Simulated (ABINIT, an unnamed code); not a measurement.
SrGaSiH (P3m1), treated twice.

```xyz
4
Lattice="4.1881 0.0000 0.0000 -2.0941 3.6270 0.0000 0.0000 0.0000 5.0025" Properties=species:S:1:pos:R:3 pbc="T T T"
Sr    0.0000    0.0000    0.0000
Ga    2.0941    1.2090    2.7484
Si    0.0000    2.4180    2.2231
H     2.0941    1.2090    4.5178
```

The cell and positions come from the Crystallography Open Database and are kept as given unless a step says otherwise.

The first (ABINIT, G0W0 on LDA, norm-conserving files, 3×3×2 mesh, 68 bands, screening to 114.3 eV, Godby-Needs plasmon pole) moved the gap on the mesh from 0.67 eV to 1.30 eV.

Question: What gap does the second give (ABINIT, G0W0 on LDA, norm-conserving files, 3×3×2 mesh, 68 bands, screening to 114.3 eV, Engel-Farid plasmon pole)?

1.28 eV, that is −0.01 eV from the first. These two treatments agree here; that need not hold for other pole counts or grids.

In the G0W0 run levels were corrected at 3 k points alone, so a gap called «on the mesh» is the least over those, and an edge elsewhere would be missed.

A denser mesh or path gives a starting gap of 0.32 eV: the GW mesh misses a band edge, so its gaps are not the fundamental one.

Measured cost of this study's runs, whether or not they are used above (ABINIT, LDA, SrGaSiH, 4 atoms, cutoff 45 Ha), all on 4 MPI ranks of Arm Neoverse V1, shared host:

| run | k-mesh | bands | screening cutoff | frequencies | runs | wall time |
| --- | --- | --- | --- | --- | --- | --- |
| SCF | 6×6×4 | – | – | – | 1 | 55 s |
| states at fixed density | 3×3×2 | 155 | – | – | 1 | 87 s |
| screening | 3×3×2 | 68 | 4.2 Ha | plasmon pole | 1 | 17 s |
| G0W0 self-energy | 3×3×2 | 68 | 4.2 Ha | plasmon pole | 2 | 6.8 to 9.4 s each |

Each time is that of one step. Some steps read the files of earlier runs, which need not all be listed here.

[Paths, hosts, dates, memory and timing lines, banners, echoed tables and standing remarks are left out of the program output.]

[Logs are printed without paths, hosts, clocks, repeated set-up lines and the standing remarks that a program may print on its own settings, such as how far it seeks lower states.]

[Runs of the session that timed out or met a known fault of the program may be left out.]

[Hosts, paths, dates, database ids (printed as entryN), source tags and the programs' standing remarks are cut or masked in the printed files.]

[G0W0 gaps are taken among the corrected bands and points alone; a level outside them can change the order at an edge.]

[Where the unnamed code stands beside ABINIT at settings called matched, ABINIT's density can come from a denser mesh and the files from another edition; pairs whose starting gaps differed by over 0.03 eV were left out, so agreement reads better than it is.]
